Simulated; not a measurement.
**The vacancy V_Sr in SrCl2 (Fm-3m) at charge −1**

Aim: the structure, spin and electronic states of V_Sr in SrCl2 (Fm-3m) with charge −1. The model is a cell of 54 host atoms with 1 Sr taken out.

Calculated with an electronic-structure code; plane-wave PAW DFT, PBEsol; relaxation and single points of a defect supercell at fixed charge in a uniform background.

### 1. Set-up

The cell holds 53 atoms: 17 Sr and 36 Cl. Its edges and angles: a = 9.769 Å, b = 14.653 Å, c = 14.653 Å, α = 60.0°, β = 60.0°, γ = 60.0°. It derives from SrCl2 (space group Fm-3m). Nearest the centre at fractional (0.500, 0.333, 0.667): Cl8 at 2.99 Å, Cl5 at 2.99 Å, Cl42 at 2.99 Å, Cl32 at 2.99 Å, Cl18 at 2.99 Å, Cl14 at 2.99 Å, Cl36 at 2.99 Å, Cl44 at 2.99 Å. The cell carries charge −1.

As a file:

```xyz
53
Lattice="0.0000 6.9077 6.9077 10.3615 0.0000 10.3615 10.3615 10.3615 0.0000" Properties=species:S:1:pos:R:3 pbc="T T T"
Sr    0.0000    0.0000    0.0000
Cl    5.1807    5.1807    5.1807
Cl    1.7269    1.7269    1.7269
Sr    3.4538    3.4538    0.0000
Cl    8.6346    8.6346    5.1807
Cl    5.1807    5.1807    1.7269
Sr    6.9077    6.9077    0.0000
Cl   12.0884   12.0884    5.1807
Cl    8.6346    8.6346    1.7269
Sr    3.4538    0.0000    3.4538
Cl    8.6346    5.1807    8.6346
Cl    5.1807    1.7269    5.1807
Sr    6.9077    3.4538    3.4538
Cl   12.0884    8.6346    8.6346
Cl    8.6346    5.1807    5.1807
Sr   10.3615    6.9077    3.4538
Cl   15.5422   12.0884    8.6346
Cl   12.0884    8.6346    5.1807
Sr    6.9077    0.0000    6.9077
Cl   12.0884    5.1807   12.0884
Cl    8.6346    1.7269    8.6346
Sr   10.3615    3.4538    6.9077
Cl   15.5422    8.6346   12.0884
Cl   12.0884    5.1807    8.6346
Sr   13.8153    6.9077    6.9077
Cl   18.9961   12.0884   12.0884
Cl   15.5422    8.6346    8.6346
Sr    0.0000    3.4538    3.4538
Cl    5.1807    8.6346    8.6346
Cl    1.7269    5.1807    5.1807
Sr    3.4538    6.9077    3.4538
Cl    8.6346   12.0884    8.6346
Cl    5.1807    8.6346    5.1807
Sr    6.9077   10.3615    3.4538
Cl   12.0884   15.5422    8.6346
Cl    8.6346   12.0884    5.1807
Sr    3.4538    3.4538    6.9077
Cl    8.6346    8.6346   12.0884
Cl    5.1807    5.1807    8.6346
Sr    6.9077    6.9077    6.9077
Cl   12.0884   12.0884   12.0884
Cl    8.6346    8.6346    8.6346
Cl   15.5422   15.5422   12.0884
Cl   12.0884   12.0884    8.6346
Sr    6.9077    3.4538   10.3615
Cl   12.0884    8.6346   15.5422
Cl    8.6346    5.1807   12.0884
Sr   10.3615    6.9077   10.3615
Cl   15.5422   12.0884   15.5422
Cl   12.0884    8.6346   12.0884
Sr   13.8153   10.3615   10.3615
Cl   18.9961   15.5422   15.5422
Cl   15.5422   12.0884   12.0884
```

Screening for the image-charge correction: ε∞ = 3.02, ε0 = 7.80, from a response run on this crystal (DFPT, PBEsol) at that run's own cell.

The cell's shortest repeat is 9.8 Å.

Spin is on, and the cell's moment is fixed at 1 μB.

### 2. Relaxation, PBEsol

Random displacements of about 0.05 Å break the site symmetry at the start, so that the relaxation can reach a distorted minimum if there is one. Forces are taken at one point at (¼, ¼, ¼). The cell holds 1 electron more than the neutral one, with a uniform background that keeps it neutral on the whole. The electron count is odd, so at least one spin is unpaired; this run locks the moment at 1 μB.

qm1_M1.relax/input.yaml

```yaml
crystal:
  lattice:
    - [0.0, 3.45382961, 3.45382961]
    - [3.45382961, 0.0, 3.45382961]
    - [3.45382961, 3.45382961, 0.0]
  atoms:
    - { symbol: Sr, position: [0.0, 0.0, 0.0] }
    - { symbol: Cl, position: [0.75, 0.75, 0.75] }
    - { symbol: Cl, position: [0.25, 0.25, 0.25] }
  supercell: [2, 3, 3]
  defects: [{ vacancy: 42 }]
total_charge: -1
basis:
  ecutwfc: 420
  xc_grid: 2
hamiltonian:
  xc: pbesol
kpoints:
  mp_grid: { grid: [1, 1, 1], shift: [0.25, 0.25, 0.25] }
magnetization:
  spin_polarized: true
  initial_magnetization: 1
  spin_locking: { lock_magnetization: hard }
scf:
  occupations: { method: fixed }
  max_iter: 100
output:
  forces: true
  charged_corrections: { epsilon: 3.02, static_epsilon: 7.8 }
relax:
  f_tol: 0.02
  max_steps: 80
  random_displacement: { amplitude: 0.05, seed: 9476 }
checkpoint:
  write: "../qm1_M1.relax.run"
  compress: false
  write_wavefunctions: true
  write_every: 100000
```

On the command line:

```bash
$ dft run input.yaml --threads 4 --pin off --max-ram 14131MiB --backend cpu --events-out ev --progress --plain --runs-dir out
```

Numbers of over 12 decimals in the logs are rounded to 6 here.

Log:

```text
[... repeated set-up lines and file paths are left out, and long positions are rounded to six places ...]
Engine: dft, aarch64-unknown-linux-gnu
Pseudopotentials: kind: paw
Pseudopotential: Sr, paw, valence charge 10, recommended cutoff 420 eV (normal), Sr.paw
Pseudopotential: Cl, paw, valence charge 7, recommended cutoff 420 eV (normal), Cl.paw
Functional definition: PBEsol
  exchange = pbesol_x
  correlation = pbesol_c
Crystal: 53 atoms, lattice volume = 1483.219 Å³
Basis set: ecut = 420 eV, 29085 PW (Γ), exchange–correlation on 144×200×200 points (8 copies of the dense FFT grid, shifted against one another)
Bands: 265, of which v1, the nominal top of the filled ones, is band 212 counted from 1 (211 counted from 0)
Symmetry: 1 space group operations
k-points: 1
Non-local potential: Sr, projectors of the file, l = 0: 3, l = 1: 2, l = 2: 2
Non-local potential: Cl, projectors of the file, l = 0: 2, l = 1: 2, l = 2: 2
PAW form: soft (Blöchl's): semilocal exchange-correlation on the pseudo side does not see the compensation charge
PAW frozen core: Sr, regenerated for the run's functional, and the local potential with it (the file was generated under x = pbe(κ = 0.804, μ = 0.219515), c = pbe(β = 0.066725))
PAW frozen core: Cl, regenerated for the run's functional, and the local potential with it (the file was generated under x = pbe(κ = 0.804, μ = 0.219515), c = pbe(β = 0.066725))
PAW one-centre angular grid: Sr, 110 points (default); XC on 64 Gauss nodes
PAW one-centre angular grid: Cl, 110 points (default); XC on 64 Gauss nodes
Initial density: superposition of atomic densities (chi_scale 0.1, normalization cell, long waves kept (reshape's long-wave potential 0.41 eV rms))
Starting moments: Σ|m| = 1 μB on 53 of 53 sites
Initial wavefunctions: pseudopotential atomic-orbital guess
Functional: x = pbesol(κ = 0.804, μ = 0.123457), c = pbesol(β = 0.046)
SCF iter   1: F=—  HF=-97702.166211 eV  |F-HF|=—  |Δ(HF+E_count)|=         —  Δρ=2.29e-2 (↑2.16e-2 ↓2.29e-2)  dr2=6.19e1  dr2_m=8.47e-2  M=1.000 μB ∫|m|=1.029 μB  β_m=0.30  ethr=3.10e-3  ⟨swp⟩=9.0  Hψ=2566  notcnv=0  defer=98
preconditioner: auto → Resta (q_TF=auto, 2.214 Å⁻¹)  ε∞=3.8  [insulator: Δε(μ)=0.180 eV  Ē_g=9.813 eV  n_scr=280 (ndim 8)  ℏωp=16.3 eV  f_vac=0.020  ε∞_Penn≈3.8]
spin=Collinear: Resta preconditioning applied to the charge; magnetization (m = ρ↑ − ρ↓) channel mixes plain (no charge-response kernel on spin).
SCF iter   2: F=—  HF=-97688.427586 eV  |F-HF|=—  |Δ(HF+E_count)|=    1.37e1  Δρ=1.41e-2 (↑1.31e-2 ↓1.41e-2)  dr2=2.51e1  dr2_m=5.10e-2  M=1.000 μB ∫|m|=1.025 μB  β_m=0.53  ethr=3.10e-3  ⟨swp⟩=4.5  Hψ=1028  notcnv=0  defer=103
SCF iter   3: F=—  HF=-97680.038847 eV  |F-HF|=—  |Δ(HF+E_count)|=    8.39e0  Δρ=1.07e-2 (↑4.07e-3 ↓1.07e-2)  dr2=6.56e0  dr2_m=2.75e-1  M=1.000 μB ∫|m|=1.104 μB  β_m=0.48  ethr=3.10e-3  ⟨swp⟩=6.0  Hψ=932  notcnv=0  defer=102
SCF iter   4: F=—  HF=-97678.967439 eV  |F-HF|=—  |Δ(HF+E_count)|=    1.07e0  Δρ=6.05e-3 (↑2.90e-3 ↓6.05e-3)  dr2=2.09e0  dr2_m=9.46e-2  M=1.000 μB ∫|m|=1.119 μB  β_m=0.74  ethr=1.55e-3  ⟨swp⟩=3.0  Hψ=706  notcnv=0  defer=101
SCF iter   5: F=—  HF=-97679.097978 eV  |F-HF|=—  |Δ(HF+E_count)|=   1.31e-1  Δρ=6.23e-3 (↑1.76e-3 ↓6.23e-3)  dr2=1.79e0  dr2_m=9.78e-2  M=1.000 μB ∫|m|=1.102 μB  β_m=0.62  ethr=4.94e-4  ⟨swp⟩=4.0  Hψ=805  notcnv=0  defer=103
SCF iter   6: F=—  HF=-97678.939371 eV  |F-HF|=—  |Δ(HF+E_count)|=   1.59e-1  Δρ=6.41e-3 (↑7.46e-4 ↓6.41e-3)  dr2=1.76e0  dr2_m=1.29e-1  M=1.000 μB ∫|m|=1.106 μB  β_m=0.54  ethr=4.24e-4  ⟨swp⟩=2.0  Hψ=741  notcnv=0  defer=103
SCF iter   7: F=—  HF=-97678.870507 eV  |F-HF|=—  |Δ(HF+E_count)|=   6.89e-2  Δρ=3.92e-3 (↑5.77e-4 ↓3.92e-3)  dr2=6.52e-1  dr2_m=4.89e-2  M=1.000 μB ∫|m|=1.086 μB  β_m=0.58  ethr=4.15e-4  ⟨swp⟩=1.5  Hψ=512  notcnv=0  defer=102
SCF iter   8: F=—  HF=-97678.822279 eV  |F-HF|=—  |Δ(HF+E_count)|=   4.82e-2  Δρ=1.96e-3 (↑4.12e-4 ↓1.96e-3)  dr2=1.58e-1  dr2_m=1.22e-2  M=1.000 μB ∫|m|=1.072 μB  β_m=0.55  ethr=1.54e-4  ⟨swp⟩=3.5  Hψ=571  notcnv=0  defer=103
SCF iter   9: F=—  HF=-97678.826321 eV  |F-HF|=—  |Δ(HF+E_count)|=   4.04e-3  Δρ=1.56e-3 (↑3.16e-4 ↓1.56e-3)  dr2=1.16e-1  dr2_m=7.37e-3  M=1.000 μB ∫|m|=1.070 μB  β_m=0.58  ethr=3.73e-5  ⟨swp⟩=3.0  Hψ=570  notcnv=0  defer=103
SCF iter  10: F=—  HF=-97678.836207 eV  |F-HF|=—  |Δ(HF+E_count)|=   9.89e-3  Δρ=2.11e-3 (↑1.91e-4 ↓2.11e-3)  dr2=2.06e-1  dr2_m=1.48e-2  M=1.000 μB ∫|m|=1.072 μB  β_m=0.55  ethr=2.74e-5  ⟨swp⟩=3.5  Hψ=677  notcnv=0  defer=103
SCF iter  11: F=—  HF=-97678.828633 eV  |F-HF|=—  |Δ(HF+E_count)|=   7.57e-3  Δρ=5.25e-4 (↑1.17e-4 ↓5.25e-4)  dr2=1.35e-2  dr2_m=8.52e-4  M=1.000 μB ∫|m|=1.067 μB  β_m=0.49  ethr=2.74e-5  ⟨swp⟩=2.5  Hψ=557  notcnv=0  defer=103
SCF iter  12: F=—  HF=-97678.830144 eV  |F-HF|=—  |Δ(HF+E_count)|=   1.51e-3  Δρ=3.13e-4 (↑6.27e-5 ↓3.13e-4)  dr2=4.36e-3  dr2_m=3.26e-4  M=1.000 μB ∫|m|=1.067 μB  β_m=0.65  ethr=3.18e-6  ⟨swp⟩=3.0  Hψ=566  notcnv=0  defer=103
SCF iter  13: F=—  HF=-97678.831175 eV  |F-HF|=—  |Δ(HF+E_count)|=   1.03e-3  Δρ=1.46e-4 (↑3.47e-5 ↓1.46e-4)  dr2=1.02e-3  dr2_m=6.24e-5  M=1.000 μB ∫|m|=1.067 μB  β_m=0.56  ethr=1.03e-6  ⟨swp⟩=2.0  Hψ=549  notcnv=0  defer=103
SCF iter  14: F=—  HF=-97678.831472 eV  |F-HF|=—  |Δ(HF+E_count)|=   2.97e-4  Δρ=7.41e-5 (↑1.61e-5 ↓7.41e-5)  dr2=2.44e-4  dr2_m=1.73e-5  M=1.000 μB ∫|m|=1.067 μB  β_m=0.55  ethr=2.42e-7  ⟨swp⟩=2.0  Hψ=560  notcnv=0  defer=103
SCF iter  15: F=—  HF=-97678.831570 eV  |F-HF|=—  |Δ(HF+E_count)|=   9.78e-5  Δρ=7.50e-5 (↑1.24e-5 ↓7.50e-5)  dr2=2.41e-4  dr2_m=1.68e-5  M=1.000 μB ∫|m|=1.067 μB  β_m=0.43  ethr=5.77e-8  ⟨swp⟩=2.0  Hψ=665  notcnv=0  defer=103
SCF iter  16: F=—  HF=-97678.831604 eV  |F-HF|=—  |Δ(HF+E_count)|=   3.41e-5  Δρ=1.50e-5 (↑6.26e-6 ↓1.50e-5)  dr2=9.07e-6  dr2_m=6.30e-7  M=1.000 μB ∫|m|=1.067 μB  β_m=0.71  ethr=2.36e-9  ⟨swp⟩=2.5  Hψ=1578  notcnv=0
SCF iter  17: F=—  HF=-97678.831616 eV  |F-HF|=—  |Δ(HF+E_count)|=   1.20e-5  Δρ=9.92e-6 (↑1.86e-6 ↓9.92e-6)  dr2=3.88e-6  dr2_m=2.99e-7  M=1.000 μB ∫|m|=1.067 μB  β_m=0.57  ethr=2.15e-9  ⟨swp⟩=3.0  Hψ=1226  notcnv=0
SCF iter  18: F=—  HF=-97678.831616 eV  |F-HF|=—  |Δ(HF+E_count)|=   2.97e-7  Δρ=6.29e-6 (↑1.10e-6 ↓6.29e-6)  dr2=1.52e-6  dr2_m=1.34e-7  M=1.000 μB ∫|m|=1.067 μB  β_m=0.60  ethr=9.17e-10  ⟨swp⟩=3.0  Hψ=923  notcnv=0
SCF iter  19: F=-97678.831616 eV  HF=-97678.831616 eV  |F-HF|=1.51e-9  |Δ(HF+E_count)|=   2.20e-8  Δρ=1.17e-6 (↑4.79e-7 ↓1.17e-6)  dr2=5.66e-8  dr2_m=4.25e-9  M=1.000 μB ∫|m|=1.067 μB  ethr=3.58e-10  ⟨swp⟩=3.0  Hψ=865  notcnv=0
SCF 1 converged in 19 iterations: F = -97678.831616 eV  dr2 = 5.66e-8
  greatest PAW one-centre occupation: 0.986 electrons in one spin orbital (limit 2), on the Sr atom at site 24 (counted from 0), in its partial waves of l = 0
relax step   1: F+E_penalty+E_count = -97678.83161617 eV  Δ(F+E_penalty+E_count) = +0.000e0 eV  max|allowed force component| = 5.377e-1 eV/Å  Δτ_max = 0.0000 Å  (19 SCF iters, dr2 threshold 1.00e-5 eV, accepted)
[... the SCF cycles and remarks between the steps are left out from here to the last step ...]
relax step   2: F+E_penalty+E_count = -97679.27259161 eV  Δ(F+E_penalty+E_count) = -4.410e-1 eV  max|allowed force component| = 1.958e-1 eV/Å  Δτ_max = 0.1373 Å  (11 SCF iters, dr2 threshold 1.81e-5 eV, accepted)
relax step   3: F+E_penalty+E_count = -97679.35085802 eV  Δ(F+E_penalty+E_count) = -7.827e-2 eV  max|allowed force component| = 2.332e-2 eV/Å  Δτ_max = 0.0707 Å  (11 SCF iters, dr2 threshold 2.40e-6 eV, accepted)
SCF iter   1: F=—  HF=-97679.353101 eV  |F-HF|=—  |Δ(HF+E_count)|=         —  Δρ=2.12e-4 (↑1.65e-4 ↓2.12e-4)  dr2=2.75e-3  dr2_m=6.35e-5  M=1.000 μB ∫|m|=1.069 μB  β_m=0.30  ethr=1.74e-5  ⟨swp⟩=5.5  Hψ=990  notcnv=0  defer=103
SCF iter   2: F=—  HF=-97679.352801 eV  |F-HF|=—  |Δ(HF+E_count)|=   3.00e-4  Δρ=1.31e-4 (↑1.05e-4 ↓1.31e-4)  dr2=9.36e-4  dr2_m=2.31e-5  M=1.000 μB ∫|m|=1.069 μB  β_m=0.47  ethr=6.50e-7  ⟨swp⟩=2.0  Hψ=769  notcnv=0  defer=103
SCF iter   3: F=—  HF=-97679.352639 eV  |F-HF|=—  |Δ(HF+E_count)|=   1.62e-4  Δρ=1.19e-4 (↑3.61e-5 ↓1.19e-4)  dr2=5.81e-4  dr2_m=4.09e-5  M=1.000 μB ∫|m|=1.069 μB  β_m=0.40  ethr=2.21e-7  ⟨swp⟩=3.0  Hψ=809  notcnv=0  defer=103
SCF iter   4: F=—  HF=-97679.352626 eV  |F-HF|=—  |Δ(HF+E_count)|=   1.34e-5  Δρ=2.93e-5 (↑2.22e-5 ↓2.93e-5)  dr2=3.21e-5  dr2_m=1.70e-6  M=1.000 μB ∫|m|=1.069 μB  β_m=0.48  ethr=1.37e-7  ⟨swp⟩=2.0  Hψ=561  notcnv=0  defer=101
SCF iter   5: F=—  HF=-97679.352894 eV  |F-HF|=—  |Δ(HF+E_count)|=   2.68e-4  Δρ=1.10e-5 (↑8.86e-6 ↓1.10e-5)  dr2=6.99e-6  dr2_m=2.48e-7  M=1.000 μB ∫|m|=1.069 μB  β_m=0.57  ethr=7.59e-9  ⟨swp⟩=2.0  Hψ=669  notcnv=0  defer=101
SCF iter   6: F=—  HF=-97679.352896 eV  |F-HF|=—  |Δ(HF+E_count)|=   2.59e-6  Δρ=1.81e-5 (↑3.00e-6 ↓1.81e-5)  dr2=1.78e-5  dr2_m=9.99e-7  M=1.000 μB ∫|m|=1.069 μB  β_m=0.42  ethr=1.65e-9  ⟨swp⟩=2.0  Hψ=669  notcnv=0  defer=101  recentre
SCF iter   7: F=—  HF=-97679.352895 eV  |F-HF|=—  |Δ(HF+E_count)|=   9.73e-7  Δρ=3.54e-6 (↑2.47e-6 ↓3.54e-6)  dr2=6.79e-7  dr2_m=1.88e-8  M=1.000 μB ∫|m|=1.069 μB  β_m=0.57  ethr=1.65e-9  ⟨swp⟩=2.0  Hψ=456  notcnv=0  defer=101
SCF iter   8: F=—  HF=-97679.352896 eV  |F-HF|=—  |Δ(HF+E_count)|=   4.34e-7  Δρ=1.39e-6 (↑9.29e-7 ↓1.39e-6)  dr2=1.16e-7  dr2_m=2.64e-9  M=1.000 μB ∫|m|=1.069 μB  β_m=0.60  ethr=1.61e-10  ⟨swp⟩=2.0  Hψ=653  notcnv=0  defer=101
SCF iter   9: F=-97679.352896 eV  HF=-97679.352896 eV  |F-HF|=1.83e-8  |Δ(HF+E_count)|=   1.09e-7  Δρ=4.79e-7 (↑3.66e-7 ↓4.79e-7)  dr2=1.79e-8  dr2_m=4.10e-10  M=1.000 μB ∫|m|=1.069 μB  ethr=2.36e-11  ⟨swp⟩=3.0  Hψ=1350  notcnv=0
SCF 4 converged in 9 iterations: F = -97679.352896 eV  dr2 = 1.79e-8
relax step   4: F+E_penalty+E_count = -97679.35289594 eV  Δ(F+E_penalty+E_count) = -2.038e-3 eV  max|allowed force component| = 4.264e-3 eV/Å  Δτ_max = 0.0188 Å  (9 SCF iters, accepted)
NSCF: frozen V_eff on 1 k-points
the band table was solved once a step of the walk had ended and its energy, with any forces and stress, was formed, with the checks that follow a solve (2768 applications of the Hamiltonian). They found nothing against the state; [...]
SCF converged after 9 iterations
Stability checked in part: among states of this total moment the steps that led to this state did not find it unstable. No probe was made; neither looks for a lower state of another moment (fixed_total_moment; see scf.lower_state_search)
Magnetization: 1.0000 μB (212.0000 up, 211.0000 down)
Absolute magnetization: 1.0685 μB (∫|ρ↑−ρ↓|, with the PAW one-centre terms)
Spin contamination: 0.0004 ħ² per cell (⟨S²⟩ above its minimum at these occupations)
Per-site moments (μB) at R_I (Å): [(0.000612664, 1.220498), (0.00267089, 1.230027), (0.012194, 1.224762), [... 50 left out ...]
Free energy (F): -97679.352896 eV
Harris-Foulkes:  -97679.352896 eV  (|F-HF|=1.83e-8)
Internal energy: -97679.352896 eV  (E = F + TS)
E sigma→0 (E₀):  -97679.352896 eV
Fermi energy:    3.007694 (↑ 3.007694, ↓ 2.983136) eV
--- Per-component energies (eV) ---
  E_band       = -2564.342159
  E_kinetic    = 9987.078175
  E_local      = -21141.497681  (includes V_loc(G=0)·N_el)
  E_nonlocal   = 4499.911933
  E_hartree    = 5925.494696
  E_xc         = -6757.930734
  E_vxc        = -7147.532265  (∫ρ·V_xc dr)
  E_paw        = -68063.223985  (= ΣΔE_a)
  E_vpaw       = -613.292849  (= ΣTr[D̂ρ^β])
  E_aug_tail   = 0.003367  (compensation charges beyond the density's cutoff)
  E_ewald      = -22134.296128
  E_core_change = 5.107462  (= ΣΔE_core)
  E_smearing   = -0.000000  (= −TS)
  E_closure    = 0.000000  (closes the sum)
  E_deformation_potential = -11.510756  (in the stress; not in F)
  Σ components = -97679.352896   (vs F -97679.352896, Δ=0.00e0)
--- Forces (eV/Å), atoms counted from 1 ---
  atom   1  Sr    -0.00070105    -0.00149288     0.00107402
  atom   2  Cl    -0.00006015     0.00075387    -0.00206261
  [... 2 atoms left out ...]
  atom   5  Cl    -0.00094077     0.00082045     0.00155325
  [... 2 atoms left out ...]
  atom   8  Cl     0.00306091    -0.00091569     0.00176971
  [... 5 atoms left out ...]
  atom  14  Cl     0.00232355     0.00124253    -0.00095092
  [... 3 atoms left out ...]
  atom  18  Cl     0.00107371     0.00203505     0.00164819
  [... 13 atoms left out ...]
  atom  32  Cl     0.00108239    -0.00195286    -0.00047459
  [... 3 atoms left out ...]
  atom  36  Cl    -0.00171298    -0.00184381     0.00126046
  [... 5 atoms left out ...]
  atom  42  Cl    -0.00207367    -0.00004487    -0.00231469
  [... 1 atom left out ...]
  atom  44  Cl    -0.00088200    -0.00215876    -0.00133282
  [... 3 atoms left out ...]
  atom  48  Sr     0.00119459    -0.00034489     0.00021858
  [... 2 atoms left out ...]
  atom  51  Sr     0.00070425    -0.00392263     0.00166222
  [... 2 atoms left out ...]
  max |Σ_I F_I| component: 2.05e-5 eV/Å
--- Charged-cell corrections in eV (Makov–Payne, q = -1.000 e, ε = 7.800) ---
  F (periodic)     = -97679.352896  (uncorrected; the corrections below are reported, never added to it)
  E_corr1          = +0.226979  (monopole, q²α_M/2εL)
  F Makov-Payne    = -97679.125917  (F + E_corr1; no measured alignment; for a localised charge, not one spread in a band: unchecked)
  no potential alignment in this run, which stands beside a crystal: run the host's input off dft write-host-input, and read the two finished runs by dft place-levels (neither reads a slab, a wire or a sheet, whose cell leaves a vacuum)
--- Band table (eV) ---
  k-point 0 ↑: bands = ["-29.7677", "-29.7669", "-29.7489", "-29.7487", [... 257 left out ...] "10.3314", "10.4121", "10.4445", "10.4564"]
  k-point 0 ↓: bands = ["-29.7678", "-29.7670", "-29.7490", "-29.7488", [... 257 left out ...] "10.3344", "10.4170", "10.4471", "10.4622"]
--- Relaxed structure (4 steps of the walk, 4 accepted, 0 SCFs on fresh bases) ---
  F+E_penalty+E_count = -97679.35289594 eV   max|allowed force component| = 4.264e-3 eV/Å
  atoms:
    - { symbol: Sr, position: [0.000211, -0.001025, 0.001402] }
    - { symbol: Cl, position: [0.374386, 0.249961, 0.251041] }
    [... 2 atoms left out ...]
    - { symbol: Cl, position: [0.369003, 0.246128, 0.580101] }
    [... 2 atoms left out ...]
    - { symbol: Cl, position: [0.370502, 0.247199, 0.926496] }
    [... 5 atoms left out ...]
    - { symbol: Cl, position: [0.370481, 0.592613, 0.581130] }
    [... 3 atoms left out ...]
    - { symbol: Cl, position: [0.110002, 0.419479, 0.753470] }
    [... 13 atoms left out ...]
    - { symbol: Cl, position: [0.890506, 0.246800, 0.580766] }
    [... 3 atoms left out ...]
    - { symbol: Cl, position: [0.630066, 0.073690, 0.753176] }
    [... 5 atoms left out ...]
    - { symbol: Cl, position: [0.630086, 0.419127, 0.407806] }
    [... 1 atom left out ...]
    - { symbol: Cl, position: [0.631429, 0.420296, 0.754276] }
    [... 3 atoms left out ...]
    - { symbol: Sr, position: [0.500295, 0.662772, 0.337533] }
    [... 2 atoms left out ...]
    - { symbol: Sr, position: [0.499237, 0.664010, 0.667624] }
    [... 2 atoms left out ...]
```

Elapsed: 3 min, on 4 threads of Arm Neoverse V2, shared host; peak memory 4.1 GiB.

Step by step:

```csv
step,energy less that of the first step (eV),largest force component (eV/Å)
1,0.0000,0.5377
2,-0.4410,0.1958
3,-0.5192,0.0233
4,-0.5213,0.0043
```

The atoms that moved most (Å, from the sites as typed, ahead of the random displacement, the mean shift of all atoms taken out):

```csv
atom,dx,dy,dz,length
Cl44,0.079,0.082,0.082,0.140
Cl5,-0.077,-0.082,-0.082,0.139
Cl18,0.062,-0.074,-0.075,0.122
Cl32,-0.063,0.074,0.074,0.122
Cl36,-0.070,0.061,-0.065,0.114
Cl14,0.070,-0.061,0.065,0.113
Cl8,0.069,0.064,-0.060,0.112
Cl42,-0.070,-0.063,0.060,0.112
```

The largest force component ends at 0.0043 eV/Å, within the tolerance of 0.02 eV/Å. The energy fell by 0.52 eV, counted from the randomly displaced start.

The atoms nearest to the centre after the run:

```csv
atom,distance (Å)
Cl42,3.097
Cl14,3.102
Cl36,3.106
Cl8,3.109
Cl18,3.111
Cl32,3.115
Cl5,3.124
Cl44,3.137
```

(Continued in part 2 of 2.)

[Logs are printed without paths, hosts, clocks, repeated set-up lines and the standing remarks that a program may print on its own settings, such as how far it seeks lower states.]

[Hosts, paths, dates, database ids (printed as entryN), source tags and the programs' standing remarks are cut or masked in the printed files.]

[A defect's name tells the site on which it was built; relaxed atoms can leave that site.]

[For some hosts the program warned that the k-mesh of the response run may be too coarse for force constants and the static dielectric constant; such warnings are not shown here.]
